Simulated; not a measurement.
# PbI2 (P6_3mc): band gap by G0W0 on LDA, part 2 of 2

Aim: the quasiparticle gap of PbI2 (P6_3mc), starting from LDA.

LDA, then G0W0 on it, plane waves, PAW. Known limits of the many-body steps: finite bands, screening cutoff and k mesh; no spin-orbit coupling in G0W0.

So far. Step 2 (The LDA band structure): Over mesh and path the gap is 2.031 eV, direct, at k = Γ.

In doubt: masses and optical values from hybrid runs of this build are listed as unsure (in some of the runs), which bears on the screening that GW takes from such a start.

### Step 3. The quasiparticle correction

G0W0 replaces the xc potential by a self-energy built once from the orbitals of the start. Levels are corrected in the window of bands that the input names, at points of the mesh.

This step: G0W0 on LDA, plane waves, PAW.

The input, input.yaml:

```yaml
crystal:
  lattice:
    - [4.557, 0.0, 0.0]
    - [-2.2785, 3.946477765, 0.0]
    - [0.0, 0.0, 13.958]
  atoms:
    - { symbol: Pb, position: [0.3333333333, 0.6666666667, 0.0] }
    - { symbol: Pb, position: [0.6666666667, 0.3333333333, 0.5] }
    - { symbol: I, position: [0.3333333333, 0.6666666667, 0.367] }
    - { symbol: I, position: [0.6666666667, 0.3333333333, 0.867] }
    - { symbol: I, position: [0.0, 0.0, 0.633] }
    - { symbol: I, position: [0.0, 0.0, 0.133] }
kpoints:
  mp_grid: { grid: [6, 6, 2] }
hamiltonian:
  xc: lda
scf:
  occupations: { method: fixed }
gw:
  n_empty_bands: 1263
  ecut_chi: 170.0
  qp_bands: [v2, c2]
  qp_kpoints: band_edges
  screening: { model: contour_deformation }
```

On the command line:

```bash
$ dft run input.yaml --threads 3 --pin off --max-ram 64512MiB --backend cuda --events-out ev --progress --plain --runs-dir out --devices 1 --max-vram 24GiB  # rebuilt from the run's record
```

Numbers of over 12 decimals in the logs are rounded to 6 here.

Log:

```text
GPUs: using 1 of 1 available (devices: 1).
[...]
GPU FFT provider: cuFFT
GPU libraries: cuBLAS 13.8.2, cuFFT 12.4.0, cuSOLVER 12.3.4
Crystal: 6 atoms, lattice volume = 251.022 Å³
Basis set: ecut = 420 eV, 4937 PW (Γ)
Bands: 58, of which v1, the nominal top of the filled ones, is band 48 counted from 1 (47 counted from 0)
Symmetry: 12 space group operations
[...]
k-points: 14 of 72
[...]
GPU buffer pool allocated for 98304 grid points (all kernels)
[...]
SCF iter   1: F=—  HF=-52631.618326 eV  |F-HF|=—  |Δ(HF+E_count)|=         —  Δρ=4.04e-3  dr2=3.33e-2  ethr=1.77e-3  ⟨swp⟩=5.0  Hψ=2776  notcnv=0  defer=106
[...]
SCF iter   7: F=-52631.606971 eV  HF=-52631.606971 eV  |F-HF|=1.08e-8  |Δ(HF+E_count)|=   9.20e-8  Δρ=2.34e-6  dr2=3.31e-8  ethr=1.04e-10  ⟨swp⟩=15.6  Hψ=3884  notcnv=0
SCF 1 converged in 7 iterations: F = -52631.606971 eV  dr2 = 3.31e-8
[...]
NSCF: frozen V_eff on 14 k-points
the band table was solved once the SCF had ended and its energy, with any forces and stress, was formed, with the checks that follow a solve (3513 applications of the Hamiltonian). They found nothing against the state; the energy, forces and stress were not computed again (output.eigenvalues in the input reference)
[...]
G₀W₀ screening: q 1/14
[... further progress lines ...]
SCF converged after 7 iterations
Free energy (F): -52631.606971 eV
[...]
Internal energy: -52631.606971 eV  (E = F + TS)
E sigma→0 (E₀):  -52631.606971 eV
Fermi energy:    4.856360 eV
[...]
--- Band table (eV; the first three rows and the last of 14) ---
  k-point 0: bands = [... 44 lower, 4.1120, 4.1157, 4.1157, 4.8564, 6.8877, 7.1381, 7.9427, 7.9427, ... 6 higher]
  k-point 1: bands = [... 44 lower, 4.0476, 4.0476, 4.5634, 4.5634, 7.0138, 7.0138, 7.9916, 7.9916, ... 6 higher]
  k-point 2: bands = [... 44 lower, 4.1730, 4.2325, 4.5185, 4.6826, 7.3646, 7.6644, 8.0634, 8.1708, ... 6 higher]
  k-point 13: bands = [... 44 lower, 3.6816, 3.6816, 4.4486, 4.4486, 8.4663, 8.4663, 8.5255, 8.5255, ... 6 higher]
--- G₀W₀: contour deformation, 7 samples at zero and on the imaginary axis and 2 off it, 72 q-points, 1263 empty bands' worth ---
  eigenvalues of the whole cell's RPA ε∞ on this k-mesh (on a slab, of 1 + 4πα/V) = 4.9066, 6.6079, 6.6079; static W/v taken at q = 0 is 0.164212
  bands read: the sum over 1311 bands ends inside a degenerate multiplet in 7 slots, whose members it reads at an even weight; the widest, k=1: bands 1311 to 1312 (counted from 1) at 1/2 each
  gw.qp_kpoints: band_edges: 14 of 14 stored k-points solved, in 1 pass; an edge of the gap read off the rows below is read off those points alone
    ik  band        ε_KS         Σx   Σc(E_QP)       V_xc       Z   E_QP_lin       E_QP  E_QP is
     0    47      4.1157   -17.4613     1.6788   -15.0299  0.7469     3.3508     3.3631  root
     0    48      4.8564   -17.2910     0.9312   -15.7101  0.7634     4.1997     4.2067  root
     0    49      6.8877    -7.5313    -3.5656   -11.5434  0.7952     7.3369     7.3343  root
     0    50      7.1381    -7.6717    -3.5340   -11.6171  0.7905     7.5518     7.5495  root
     1    47      4.5634   -17.1061     1.1085   -15.3452  0.7584     3.9034     3.9111  root
     1    48      4.5634   -17.1061     1.1085   -15.3452  0.7584     3.9034     3.9111  root
     1    49      7.0138    -7.6404    -3.5365   -11.6002  0.7929     7.4393     7.4369  root
     1    50      7.0138    -7.6404    -3.5365   -11.6002  0.7929     7.4393     7.4369  root
     2    47      4.5185   -17.0996     1.1640   -15.2591  0.7574     3.8336     3.8422  root
     2    48      4.6826   -17.2721     1.0924   -15.5106  0.7594     4.0055     4.0135  root
     2    49      7.3646    -7.7921    -3.6049   -11.8492  0.7903     7.8196     7.8167  root
     2    50      7.6644    -8.2547    -3.6483   -12.3413  0.7833     8.1055     8.1026  root
     3    47      4.6274   -17.1741     1.1170   -15.3855  0.7588     3.9476     3.9558  root
     3    48      4.6274   -17.1741     1.1170   -15.3855  0.7588     3.9476     3.9558  root
     3    49      7.5179    -8.1534    -3.6117   -12.2073  0.7867     7.9630     7.9601  root
     3    50      7.5179    -8.1534    -3.6117   -12.2073  0.7867     7.9630     7.9601  root
     4    47      4.2282   -17.1368     1.5024   -14.9115  0.7498     3.4943     3.5054  root
     4    48      4.4707   -16.7294     1.1194   -14.9370  0.7587     3.7892     3.7976  root
     4    49      7.4614    -8.0131    -3.5714   -12.0174  0.7894     7.8970     7.8944  root
     4    50      7.9895    -8.3521    -3.6923   -12.4863  0.7805     8.4345     8.4314  root
     5    47      4.3128   -16.8393     1.2782   -14.8660  0.7546     3.6081     3.6178  root
     5    48      4.3128   -16.8393     1.2782   -14.8660  0.7546     3.6081     3.6178  root
     5    49      7.7390    -8.2006    -3.6278   -12.2627  0.7849     8.1761     8.1733  root
     5    50      7.7390    -8.2006    -3.6278   -12.2627  0.7849     8.1761     8.1733  root
     6    47      4.0873   -17.4472     1.7090   -14.9798  0.7457     3.3162     3.3290  root
     6    48      4.1796   -16.7172     1.3225   -14.6945  0.7533     3.4694     3.4795  root
     6    49      7.5612    -7.9187    -3.5808   -11.9260  0.7880     7.9903     7.9877  root
     6    50      7.9997    -8.2662    -3.6602   -12.3527  0.7816     8.4288     8.4260  root
     7    47      4.2756   -16.9647     1.3718   -14.8806  0.7529     3.5528     3.5632  root
     7    48      4.2756   -16.9647     1.3718   -14.8806  0.7529     3.5528     3.5632  root
     7    49      7.7085    -7.9219    -3.6009   -11.9524  0.7865     8.1409     8.1382  root
     7    50      7.7085    -7.9219    -3.6009   -11.9524  0.7865     8.1409     8.1382  root
     8    47      4.4122   -17.0548     1.2383   -15.1277  0.7554     3.7142     3.7234  root
     8    48      4.7128   -17.3230     1.1092   -15.5361  0.7594     4.0268     4.0350  root
     8    49      7.9791    -8.4262    -3.7111   -12.6039  0.7808     8.4491     8.4456  root
     8    50      8.0355    -8.6187    -3.6971   -12.7709  0.7811     8.4939     8.4906  root
     9    47      4.5624   -17.1773     1.1670   -15.3274  0.7576     3.8709     3.8795  root
     9    48      4.5624   -17.1773     1.1670   -15.3274  0.7576     3.8709     3.8795  root
     9    49      7.8990    -8.3371    -3.6686   -12.4664  0.7829     8.3630     8.3597  root
     9    50      7.8990    -8.3371    -3.6686   -12.4664  0.7829     8.3630     8.3597  root
[...]
11    47      4.4709   -17.1572     1.2608   -15.1985  0.7556     3.7637     3.7731  root
    11    48      4.4709   -17.1572     1.2608   -15.1985  0.7556     3.7637     3.7731  root
    11    49      8.0715    -8.3968    -3.6944   -12.5467  0.7808     8.5302     8.5269  root
    11    50      8.0715    -8.3968    -3.6944   -12.5467  0.7808     8.5302     8.5269  root
    12    47      4.5892   -17.2599     1.2064   -15.3605  0.7571     3.8872     3.8962  root
    12    48      4.5892   -17.2599     1.2064   -15.3605  0.7571     3.8872     3.8962  root
    12    49      8.0491    -8.1228    -3.6628   -12.2412  0.7828     8.5079     8.5047  root
    12    50      8.3677    -8.3938    -3.7536   -12.6116  0.7774     8.8356     8.8319  root
    13    47      4.4486   -16.8651     1.1917   -14.9900  0.7568     3.7562     3.7652  root
    13    48      4.4486   -16.8651     1.1917   -14.9900  0.7568     3.7562     3.7652  root
    13    49      8.4663    -8.7450    -3.7678   -12.9686  0.7752     8.9257     8.9221  root
    13    50      8.4663    -8.7450    -3.7678   -12.9686  0.7752     8.9257     8.9221  root
```

Run time: 2.4 min. Hardware: 1 × NVIDIA H100 80GB HBM3 (shared by 3 runs) with 3 threads of AMD EPYC 7R13 (Zen 3), shared host; peak memory 6.9 GiB; 4.2 min of CPU time.

This step gave:

| Property | Result |
| --- | --- |
| bands summed | 1311 |
| RPA ε∞ on this mesh (eigenvalues) | 4.907, 6.608, 6.608 |
| plane waves in the screening matrix | 1265 |
| q-points in the mesh | 72 |
| G0W0 gap over the corrected points | 3.128 eV |
| k of the valence top | 0, 0, 0 |
| k of the conduction bottom | 0, 0, 0 |
| starting gap on the mesh | 2.031 eV |
| Z at the valence top | 0.7634 |
| Z at the conduction bottom | 0.7952 |
| least direct G0W0 gap over the corrected points | 3.128 eV |

Over all 14 irreducible mesh points the G0W0 gap is 3.128 eV, direct, at k = Γ. The LDA gap of this run on the mesh is 2.031 eV. The two states that bound the G0W0 gap lie that far apart at the start, so the correction of the gap is 3.128 − 2.031 = +1.097 eV.

Labels follow the order of the start: v1 is the top filled band, c1 the lowest empty one; levels that stay degenerate share a row, the window can cut a multiplet, doubted levels are not marked in this list, bands outside the window were not corrected, and the list may be a part of the corrected levels. Levels before and after the correction, in eV, zero at the valence-band top of each column:

```
           conduction bottom  valence top
Kohn-Sham               2.03         0.00
     G0W0               3.13         0.00
```

```
           level  occupation  energy (eV)
Kohn-Sham   Γ v2           2       -0.741
Kohn-Sham   Γ v1           2        0.000
Kohn-Sham   Γ c1           0        2.031
Kohn-Sham   Γ c2           0        2.282
     G0W0   Γ v2           2       -0.844
     G0W0   Γ v1           2        0.000
     G0W0   Γ c1           0        3.128
     G0W0   Γ c2           0        3.343
```

The parts of the quasiparticle energy for the two states that bound the G0W0 gap, in eV on the run's own scale (QP = start + Σx + Σc − Vxc, with Σc at the quasiparticle energy):

```
             edge  k  band  start       Σx      Σc      Vxc      Z     QP
      valence top  Γ    48  4.856  −17.291   0.931  −15.710  0.763  4.207
conduction bottom  Γ    49  6.888   −7.531  −3.566  −11.543  0.795  7.334
```

### Step 4. Spin-orbit coupling

This run has two-component orbitals with spin-orbit coupling.

This step: DFT, LDA with spin-orbit coupling, plane waves, PAW.

input.yaml, the sections that differ from step 3:

```yaml
kpoints:
  mp_grid: { grid: [6, 6, 2] }
  band_path:
    path:
      - [0.0, 0.0, 0.0]
      - [0.5, 0.0, 0.0]
      - [0.33333333, 0.33333333, 0.0]
      - [0.0, 0.0, 0.5]
      - [0.5, 0.0, 0.5]
      - [0.33333333, 0.33333333, 0.5]
    npoints: 1
scf:
  occupations: { method: fixed }
  n_extra_bands: 12
magnetization:
  noncollinear: true
  spin_orbit: true
output:
  eigenvalues: true
# crystal, hamiltonian: as in step 3
# gw: removed
```

Log:

```text
[...]
GPUs: using 1 of 1 available (devices: 1).
[...]
non-collinear run that drives no moment, with spin-orbit: no starting moment large enough to seed its density (crystal.atoms[].spin), no starting occupations that ask for one, no magnetisation constraint and no magnetic field, so the semilocal B_xc is pinned to zero
[...]
GPU FFT provider: cuFFT
GPU libraries: cuBLAS 13.8.2, cuFFT 12.4.0, cuSOLVER 12.3.4
Crystal: 6 atoms, lattice volume = 251.022 Å³
Basis set: ecut = 420 eV, 4937 PW (Γ)
Bands: 108, of which v1, the nominal top of the filled ones, is band 96 counted from 1 (95 counted from 0)
Symmetry: 12 space group operations + 12 with time reversal
[...]
k-points: 14 of 72
Projection manifold: j_resolved (fully-relativistic pseudo-atomic orbitals)
[...]
GPU buffer pool allocated for 98304 grid points (all kernels)
[...]
SCF iter   1: F=—  HF=-52716.824808 eV  |F-HF|=—  |Δ(HF+E_count)|=         —  Δρ=1.24e-2  dr2=7.34e-1  dr2_m=0.00e0 (ungated)  ethr=3.10e-3  |M|=0.00e0 ∫|m|=0.00e0 μB  |m|>n=0.0e0 m-floor=0.0e0 τ_xc=0.0e0  β_m=0.30  ⟨swp⟩=5.1  Hψ=6363  notcnv=0  defer=112
[...]
spin=Noncollinear: Resta preconditioning applied to the charge; magnetization (m_x, m_y, m_z) channels mix plain (no charge-response kernel on spin).
SCF iter   2: F=—  HF=-52716.689292 eV  |F-HF|=—  |Δ(HF+E_count)|=   1.36e-1  Δρ=8.04e-3  dr2=2.35e-1  dr2_m=0.00e0 (ungated)  ethr=7.64e-4  |M|=0.00e0 ∫|m|=0.00e0 μB  |m|>n=0.0e0 m-floor=0.0e0 τ_xc=0.0e0  β_m=0.50  ⟨swp⟩=2.9  Hψ=1896  notcnv=0  defer=112
[...]
SCF iter   8: F=-52716.655834 eV  HF=-52716.655834 eV  |F-HF|=6.54e-8  |Δ(HF+E_count)|=   1.53e-7  Δρ=4.32e-6  dr2=9.27e-8  dr2_m=0.00e0 (ungated)  ethr=1.04e-10  |M|=0.00e0 ∫|m|=0.00e0 μB  |m|>n=0.0e0 m-floor=0.0e0 τ_xc=0.0e0  ⟨swp⟩=13.1  Hψ=8360  notcnv=0
SCF 1 converged in 8 iterations: F = -52716.655834 eV  dr2 = 9.27e-8
[...]
SCF converged after 8 iterations
Magnetization: |M| = 0.0000 μB,  M = (+0.0000, +0.0000, +0.0000) μB
Absolute magnetization: 0.0000 μB (∫|m|)
  site 0: m = (+0.0000, +0.0000, +0.0000) μB, |m| = 0.0000 μB  (R = 1.33 Å)
  site 1: m = (+0.0000, +0.0000, +0.0000) μB, |m| = 0.0000 μB  (R = 1.33 Å)
  site 2: m = (+0.0000, +0.0000, +0.0000) μB, |m| = 0.0000 μB  (R = 1.33 Å)
  site 3: m = (+0.0000, +0.0000, +0.0000) μB, |m| = 0.0000 μB  (R = 1.33 Å)
  site 4: m = (+0.0000, +0.0000, +0.0000) μB, |m| = 0.0000 μB  (R = 1.33 Å)
  site 5: m = (+0.0000, +0.0000, +0.0000) μB, |m| = 0.0000 μB  (R = 1.33 Å)
Free energy (F): -52716.655834 eV
[...]
Internal energy: -52716.655834 eV  (E = F + TS)
E sigma→0 (E₀):  -52716.655834 eV
Fermi energy:    5.015975 eV
[...]
--- Band table (eV; the first three rows and the last of 14) ---
  k-point 0: bands = [... 92 lower, 4.4273, 4.4273, 5.0160, 5.0160, 6.2847, 6.2847, 6.4487, 6.4487, ... 8 higher]
  k-point 1: bands = [... 92 lower, 4.7577, 4.7577, 4.7577, 4.7577, 6.3717, 6.3717, 6.3717, 6.3717, ... 8 higher]
  k-point 2: bands = [... 92 lower, 4.6553, 4.6797, 4.7871, 4.8279, 6.7466, 6.7803, 6.9888, 7.0490, ... 8 higher]
  k-point 13: bands = [... 92 lower, 4.5089, 4.5089, 4.5132, 4.5132, 7.8493, 7.8493, 7.8732, 7.8732, ... 8 higher]
```

Run time: 6.5 s. Hardware: 1 × NVIDIA H100 80GB HBM3 (shared by 3 runs) with 3 threads; peak memory 1.2 GiB.

Numbers from this step:

| Quantity | Value |
| --- | --- |
| gap | 1.269 eV |
| valence top at | Γ |
| conduction bottom at | Γ |
| least direct gap | 1.269 eV |

Over mesh and listed points the gap is 1.269 eV, direct, at k = Γ. LDA+SOC against LDA: 1.269 − 2.031 = −0.762 eV, with the same mesh, set of files (read in its fully relativistic form for the spin-orbit run) and cutoff, and both edges at the same k points. The spin-orbit run sees mesh and listed points alone, so its gap is an upper bound: the coupling can move an edge off these points, the more so as this crystal has no centre of inversion, and the change over the zone, its sign included where it is small, is not known.

### Step 5. Side by side

Each gap is the least one over the points named; times are wall times on shared hosts, not benchmarks. A G0W0 time includes the run's own self-consistent start. Runs with listed points see these and the mesh alone, so an edge that moves elsewhere is missed. Rows marked * are further runs, not shown as steps, whose inputs differ from the G0W0 step on the same start in the columns given; solver thresholds can differ too.

```
    level   mesh       files, cutoff     bands summed, screening                          points  gap (eV)  valence top  conduction bottom  least direct gap (eV)     time
      LDA  6×6×2  soft_2 PAW, 420 eV                           -                   mesh and path     2.031            Γ                  Γ                  2.031    5.3 s
  LDA+SOC  6×6×2  soft_2 PAW, 420 eV                           -          mesh and listed points     1.269            Γ                  Γ                  1.269    6.5 s
G0W0@LDA*  6×6×2  soft_2 PAW, 420 eV                  255, 51 eV  all 14 irreducible mesh points     2.872            Γ                  Γ                  2.872     30 s
G0W0@LDA*  6×6×2  soft_2 PAW, 420 eV                 635, 102 eV  all 14 irreducible mesh points     3.037            Γ                  Γ                  3.037     98 s
 G0W0@LDA  6×6×2  soft_2 PAW, 420 eV                1311, 170 eV  all 14 irreducible mesh points     3.128            Γ                  Γ                  3.128  2.4 min
G0W0@LDA*  6×6×2  soft_2 PAW, 420 eV  1311, 170 eV, plasmon pole  all 14 irreducible mesh points     3.094            Γ                  Γ                  3.094  4.3 min
```

### Step 6. Outcome

| Property | Result |
| --- | --- |
| LDA gap over mesh and path | 2.031 eV, direct, at k = Γ |
| G0W0@LDA gap over all 14 irreducible mesh points | 3.128 eV, direct, at k = Γ |
| LDA+SOC gap over mesh and listed points | 1.269 eV |
| GW settings | 6×6×2 mesh, 1263 empty bands, screening to 170 eV |
| known limits | finite bands, screening cutoff and k mesh; no spin-orbit coupling in G0W0 |

Over all 14 irreducible mesh points the G0W0 gap is 3.128 eV, direct, at k = Γ. The LDA gap of this run on the mesh is 2.031 eV. The two states that bound the G0W0 gap lie that far apart at the start, so the correction of the gap is 3.128 − 2.031 = +1.097 eV. The valence state moves by 4.207 − 4.856 = −0.649 eV and the conduction state by 7.334 − 6.888 = +0.446 eV, on the run's own scale; with 255 bands the edge states move by −0.004 and +0.836 eV, so the split between the edges depends on the bands and cutoff. Both edges that LDA shows over mesh and path lie at k points where levels were corrected. Levels at other points were not corrected, so a lower G0W0 gap elsewhere in the zone is not ruled out. From 255 bands and 51 eV to 1311 bands and 170 eV the gap moves by 3.128 − 2.872 = +0.256 eV (rung by rung 2.872, 3.037, 3.128 eV); bands and screening cutoff rise together, so their parts are not told apart. A line in one over the bands through the two highest rungs gives 3.128 + (3.128 − 3.037) × 635 / (1311 − 635) = 3.213 eV, and through the pair below 3.037 + (3.037 − 2.872) × 255 / (635 − 255) = 3.148 eV. The two differ by 0.065 eV, not under the 0.030 eV asked, so the law does not hold well over these rungs and the limit is not known. With the plasmon pole model in place of the contour deformation model and all else as in the G0W0@LDA row with 1311 bands, the gap differs by 3.094 − 3.128 = −0.034 eV. G0W0 on other starts in this series, not shown as steps and not all at these settings: 3.534 eV on HSE06 (6×6×2, soft_2 PAW, 1311 bands, 170 eV) and 3.728 eV on PBE0 (6×6×2, soft_2 PAW, 1311 bands, 170 eV). LDA+SOC against LDA: 1.269 − 2.031 = −0.762 eV, with the same mesh, set of files (read in its fully relativistic form for the spin-orbit run) and cutoff, and both edges at the same k points. The spin-orbit run sees mesh and listed points alone, so its gap is an upper bound: the coupling can move an edge off these points, the more so as this crystal has no centre of inversion, and the change over the zone, its sign included where it is small, is not known. What spin-orbit coupling does to the G0W0 levels was not computed, so no sum with the G0W0 gap is formed. The G0W0 runs are scalar-relativistic. No pair of G0W0 runs that differ in the mesh alone is shown (6×6×2 is a supercell whose nearest images lie 27 Å apart), so the error from the mesh is not known here. G0W0@LDA runs of this series with other atomic data on the same mesh, not shown as steps, give 3.118 eV (hard PAW, 580 eV, 1928 bands, screening to 221 eV); where bands and cutoffs differ too, the part of the files is not isolated.

[Paths, hosts, dates, memory and timing lines, banners, echoed tables and standing remarks are left out of the program output.]

[Logs are printed without paths, hosts, clocks, repeated set-up lines and the standing remarks that a program may print on its own settings, such as how far it seeks lower states.]

[Runs of the session that timed out or met a known fault of the program may be left out.]

[Cells called generated may have been cut or substituted from an entry of the Crystallography Open Database or the Materials Project.]

[Hosts, paths, dates, database ids (printed as entryN), source tags and the programs' standing remarks are cut or masked in the printed files.]

[Where an RPA ε∞ is given, it is that of the G0W0 mesh and is not shown converged in it. Names of k-points follow the symmetry that the program found, which can be lower than the space group named. Band edges on a path are those of the sampled points; other points can move an edge, and change direct to indirect where valleys lie close.]

[Hybrid gaps are those of their k-mesh and are not shown converged in it.]
